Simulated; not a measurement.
# SiC (F-43m): Pt_Si, q = −1, part 2 of 2

How does the lattice of SiC (F-43m) respond to Pt_Si at charge −1, and which states lie at the filling edge? The model is a cell of 54 host atoms with 1 Si taken out and 1 Pt put in.

Plane-wave PAW DFT, r2SCAN; relaxation and single points of a defect supercell at fixed charge in a uniform background.

So far: The starting structure; Geometry, r2SCAN.

**3. Levels and charges at this geometry**

Level of this step: plane-wave PAW DFT, r2SCAN; single point of a charged defect supercell on the structure relaxed with r2SCAN; PAW set soft_1.

This run also reports how far each state near the gap is spread, and the spin density at the nuclei.

qm1_M1.point/input.yaml reads:

```yaml
crystal:
  checkpoint: "../qm1_M1.relax.run"
  host: checkpoint
total_charge: -1
basis:
  ecutwfc: 500
  xc_grid: 2
hamiltonian:
  xc: r2scan
  pseudopotentials: { kind: paw, paw: { folder: soft_1 } }
kpoints:
  mp_grid: { grid: [2, 2, 2], shift: [0.5, 0.5, 0.5] }
magnetization:
  spin_polarized: true
  initial_magnetization: 1
  spin_locking: { lock_magnetization: hard }
scf:
  occupations: { method: fixed }
  max_iter: 100
output:
  forces: true
  eigenvalues: true
  charged_corrections:
    epsilon: 7.06
    static_epsilon: 10.43
    defect_position: [0.333333, 0.666667, 0.666667]
  eigenstates: { localisation: true }
  populations: true
  efg: {}
checkpoint:
  read: "../qm1_M1.relax.run"
  write: "../qm1_M1.point.run"
  compress: false
  write_wavefunctions: false
  write_every: 100000
```

On the command line:

```sh
dft run input.yaml --threads 4 --pin off --max-ram 7536MiB --backend cpu --events-out ev --progress --plain --runs-dir out
```

Numbers of over 12 decimals in the logs are rounded to 6 here.

Output:

```text
[...]
crystal.checkpoint: the structure is that of <dir>, a `relax` run, at its step 6: its result, under r2scan at a charge of -1 e; 54 atoms read, 0 with a starting moment; crystal.structure_sha256 for this input is
Pt: output.efg is read without spin–orbit coupling, which moves field gradients at and beside such atoms by some per cent and up to a factor of two; PAW files take it under magnetization.noncollinear and magnetization.spin_orbit
[...]
Crystal: 54 atoms, lattice volume = 558.142 Å³
Basis set: ecut = 500 eV, 14163 PW (Γ), exchange–correlation on 144×144×144 points (8 copies of the dense FFT grid, shifted against one another)
Bands: 170, of which v1, the nominal top of the filled ones, is band 116 counted from 1 (115 counted from 0)
Symmetry: 1 space group operations
[...]
k-points: 4 of 8 (time reversal used)
[...]
Stability of the state it starts from, as read at its close in the collinear treatment: not read, because the mixer in use, unlike msr1, does not test its closes by its own steps (another_mixer); its run was given moments
Starting moments: Σ|m| = 1 μB on 54 of 54 sites; this step starts from the density that it was given
[...]
SCF iter   1: F=—  HF=-35948.784677 eV  |F-HF|=—  |Δ(HF+E_count)|=         —  Δρ=5.36e-7 (↑5.22e-7 ↓5.36e-7)  dr2=3.68e-9  dr2_τ=3.96e-11  dr2_m=2.66e-11  M=1.000 μB ∫|m|=1.249 μB  β_m=1.20  ethr=5.04e-12  ⟨swp⟩=3.4  Hψ=3205  notcnv=0
[...]
SCF iter   2: F=-35948.784677 eV  HF=-35948.784677 eV  |F-HF|=1.52e-9  |Δ(HF+E_count)|=   1.24e-9  Δρ=4.01e-7 (↑3.95e-7 ↓4.01e-7)  dr2=2.14e-9  dr2_τ=2.11e-11  dr2_m=8.89e-12  M=1.000 μB ∫|m|=1.249 μB  ethr=1.59e-12  ⟨swp⟩=2.0  Hψ=2316  notcnv=0
SCF 1 converged in 2 iterations: F = -35948.784677 eV  dr2 = 2.14e-9
[...]
this state was not tested for a lower state beside it, because the mixer in use, unlike msr1, does not test its closes by its own steps (another_mixer; see scf.mixing.algorithm and scf.lower_state_search)
SCF converged after 2 iterations
Magnetization: 1.0000 μB (116.0000 up, 115.0000 down)
Absolute magnetization: 1.2571 μB (∫|ρ↑−ρ↓|, with the PAW one-centre terms)
[...]
Per-site moments (μB) at R_I (Å): [(-3.790641238669417e-5, 0.777240), (0.00024319, 0.778849), (0.000203078, 0.776939), [... 51 left out ...]
Free energy (F): -35948.784677 eV
[...]
Internal energy: -35948.784677 eV  (E = F + TS)
E sigma→0 (E₀):  -35948.784677 eV
Fermi energy:    11.505717 (↑ 11.497054, ↓ 11.514379) eV
[...]
--- Forces (eV/Å), atoms counted from 1 ---
  atom   1  Si     0.00023499    -0.00026444     0.00013640
  atom   2  C     -0.00100885     0.00153449     0.00066460
  [... 15 atoms left out ...]
  atom  18  C     -0.00266552    -0.00151517     0.00285575
  [... 4 atoms left out ...]
  atom  23  Si    -0.00042716     0.00037323     0.00151711
  [... 1 atom left out ...]
  atom  25  Si    -0.00129521     0.00170549    -0.00119971
  [... 4 atoms left out ...]
  atom  30  C      0.00119965     0.00045647     0.00118820
  [... 3 atoms left out ...]
  atom  34  C      0.00400579    -0.00000701    -0.00140096
  atom  35  Pt     0.00006046    -0.00236473    -0.00166126
  atom  36  C     -0.00393640    -0.00031310     0.00297739
  [... 10 atoms left out ...]
  atom  47  Si    -0.00054360     0.00032475    -0.00067202
  [... 3 atoms left out ...]
  atom  51  Si    -0.00207118     0.00094207     0.00206163
  [... 1 atom left out ...]
  atom  53  Si     0.00163026     0.00028342     0.00020216
  [... 1 atom left out ...]
  max |Σ_I F_I| component: 8.66e-3 eV/Å
--- PAW observables at the nuclei: V_zz in 10²¹ V/m², potentials from the cell's mean, atoms counted from 1 ---
  [... 34 lines on atoms farther from the defect left out ...]
  atom  18  C  V_zz =    +1.966284   η = 0.1171   by run symmetry: allowed
            electrostatic potential = -418.908731 V   contact ρ = 866.140257 e/Å³   contact ρ_s (e/Å³): all electrons +0.095317, valence +0.169840
  [... 8 lines on atoms farther from the defect left out ...]
  atom  23  Si V_zz =    -1.241531   η = 0.3242   by run symmetry: allowed
[...]
atom  25  Si V_zz =    -1.135980   η = 0.1252   by run symmetry: allowed
[...]
atom  30  C  V_zz =    +1.974861   η = 0.1164   by run symmetry: allowed
[...]
atom  34  C  V_zz =    +2.085817   η = 0.1259   by run symmetry: allowed
[...]
atom  35  Pt V_zz =   -17.722143   η = 0.4832   by run symmetry: allowed
[...]
atom  36  C  V_zz =    +1.170273   η = 0.0233   by run symmetry: allowed
[...]
atom  47  Si V_zz =    -1.149848   η = 0.0583   by run symmetry: allowed
[...]
atom  51  Si V_zz =    -1.109479   η = 0.0759   by run symmetry: allowed
[...]
atom  53  Si V_zz =    -1.240679   η = 0.3207   by run symmetry: allowed
[...]
--- Charged-cell corrections in eV (Makov–Payne, q = -1.000 e, ε = 7.060 of the electrons, 10.430 with the ions) ---
[...]
E_corr1          = +0.357746  (monopole, q²α_M/2εL)
  F Makov-Payne    = n/a  (the rows are of the electrons' constant alone; dft place-levels tells what screens the charge)
[...]
--- Band table (eV; the first three rows and the last of 8) ---
[...]
[... further k-points left out ...]
--- Löwdin populations: 54 sites ---
  site symbol       q [e]    m [muB]
     0     Si      2.9580    -0.0006
     1      C      4.9780     0.0005
  [... 15 atoms left out ...]
    17      C      4.9153     0.1209
  [... 4 atoms left out ...]
    22     Si      2.9698     0.0025
  [... 1 atom left out ...]
    24     Si      2.9779    -0.0031
  [... 4 atoms left out ...]
    29      C      4.9148     0.1197
  [... 3 atoms left out ...]
    33      C      4.9130    -0.0386
    34     Pt     17.1745     0.2521
    35      C      4.9696     0.2550
  [... 10 atoms left out ...]
    46     Si      2.9729     0.0005
  [... 3 atoms left out ...]
    50     Si      2.9772     0.0024
  [... 1 atom left out ...]
    52     Si      2.9699     0.0026
  [... 1 atom left out ...]
  spilling = 0.010383 (of n_electrons = 231.000000)
```

Wall time 46 s (4 threads of Arm Neoverse V2, shared host); peak memory 2.9 GiB; 3 min of CPU time.

States next to the filling edge at the first k-point, on the run's own zero (eigenstates.tsv). The participation number counts the atoms that a state is spread over, of 54; bands count from 0.

```tsv
spin	band	energy (eV)	occupation	participation	largest share on	share
down	109	8.934	1.00	37.3	C54	0.05
down	110	9.327	1.00	10.9	Pt35	0.27
down	111	9.338	1.00	11.5	Pt35	0.26
down	112	9.468	1.00	34.4	C36	0.05
down	113	9.473	1.00	34.1	C36	0.05
down	114	11.514	1.00	8.4	Pt35	0.27
down	115	11.703	0.00	9.5	Pt35	0.26
down	116	11.784	0.00	8.6	Pt35	0.25
down	117	12.744	0.00	47.0	Si37	0.03
down	118	12.767	0.00	47.2	Si9	0.03
down	119	12.774	0.00	47.2	Si9	0.03
up	110	9.271	1.00	11.1	Pt35	0.26
up	111	9.281	1.00	11.1	Pt35	0.26
up	112	9.447	1.00	34.5	C38	0.04
up	113	9.450	1.00	34.6	C38	0.04
up	114	11.003	1.00	7.6	Pt35	0.27
up	115	11.497	1.00	8.2	Pt35	0.25
up	116	11.682	0.00	8.4	Pt35	0.25
up	117	12.707	0.00	47.4	Si37	0.03
up	118	12.756	0.00	47.3	Si9	0.03
up	119	12.760	0.00	47.4	Si9	0.03
up	120	13.531	0.00	42.2	Si11	0.04
```

Valence electrons by atom (Löwdin), nearest atoms first, with the excess over far atoms of the same element, which can also hold differences between inequivalent host sites (the log counts sites from 0):

```tsv
atom	distance from the centre (Å)	electrons	excess
Pt35	0.03	17.175	-
C36	2.05	4.970	-0.013
C30	2.06	4.915	-0.068
C34	2.07	4.913	-0.070
C18	2.08	4.915	-0.068
Si53	3.07	2.970	0.010
Si51	3.08	2.977	0.018
Si23	3.08	2.970	0.010
```

The largest moments in the atoms' spheres: Pt35 0.18, C36 0.12, C18 0.06, C30 0.06, C54 0.03, C24 0.03 μB.

Contact couplings A = (2/3) μ0 ge μB gN μN ρs / (2S h), for each element's most abundant magnetic isotope:

```tsv
atom	isotope	distance from the centre (Å)	contact spin density (e/Å³)	A (MHz)
Pt35	195Pt	0.03	-2.73	-395.2
C36	13C	2.05	0.232	38.7
C54	13C	4.73	0.177	29.4
C24	13C	4.74	0.176	29.4
C18	13C	2.08	0.0953	15.9
C30	13C	2.06	0.0943	15.7
Si33	29Si	3.10	0.0972	-12.8
Si31	29Si	3.08	-0.0903	11.9
C32	13C	4.74	0.0628	10.5
Si23	29Si	3.08	-0.0768	10.1
```

From the caveats of place-levels on the r2SCAN run of this state at a 2×2×2 shifted mesh, each cut to its opening words:

- charge −1 (1 μB): its alignment with the host at atomic sites is doubtful: the mean over the far sites moves by +0.1593 eV from their farther parts to their nearer, more than [...]
- charge −1 (1 μB): filled levels lie above empty ones at the fixed electron count
- charge −1 (1 μB): flagged: stability check not made

**4. Outcome**

- charge: −1
- total moment: 1.00 μB, locked in the input
- energy gained in the first finished relaxation of this state as set up: 3.40 eV, from the randomly displaced start
- largest displacement from the ideal sites: 0.18 Å
- neighbours of Pt35: C 2.06, C 2.06, C 2.06, C 2.08, Si 3.07, Si 3.07, Si 3.08, Si 3.08, Si 3.08, Si 3.09, Si 3.09, Si 3.09, Si 3.09, Si 3.10 Å
- move of Pt35 off its site: 0.02 Å
- states at the filling edge: highest filled above lowest empty

In words: At charge −1 the cell relaxes by 3.40 eV from its start (a figure that depends in part on that start) in its first finished relaxation; after the last one (r2SCAN) atoms stand up to 0.18 Å from the ideal sites. place-levels (r2SCAN) holds charge −1 at 1 μB, and puts (0/−1) at 1.71 eV above the valence top, with a gap of 1.71 eV. The energy fell by 3.402 eV from the randomly displaced start; against the sites as typed, C18 ends farthest off, by 0.18 Å, once the mean shift is taken out. Against a neutral run at the same places, place-levels reads the difference in charge as narrow (1.14 Å where it is widest against the cell, wide from 1.31 Å); the carrier so read can be that of either run. Under r2SCAN at a 2×2×2 shifted mesh, the highest filled level lies above the lowest empty one, over k-points or spin channels, which fixed occupations don't describe. Keep in mind: r2SCAN makes the gap too small and tends to spread out bound carriers; spin–orbit coupling, which can matter with heavy atoms, is left out.

[Logs are printed without paths, hosts, clocks, repeated set-up lines and the standing remarks that a program may print on its own settings, such as how far it seeks lower states.]

[Hosts, paths, dates, database ids (printed as entryN), source tags and the programs' standing remarks are cut or masked in the printed files.]

[A defect's name tells the site on which it was built; relaxed atoms can leave that site.]

[For some hosts the program warned that the k-mesh of the response run may be too coarse for force constants and the static dielectric constant; such warnings are not shown here.]
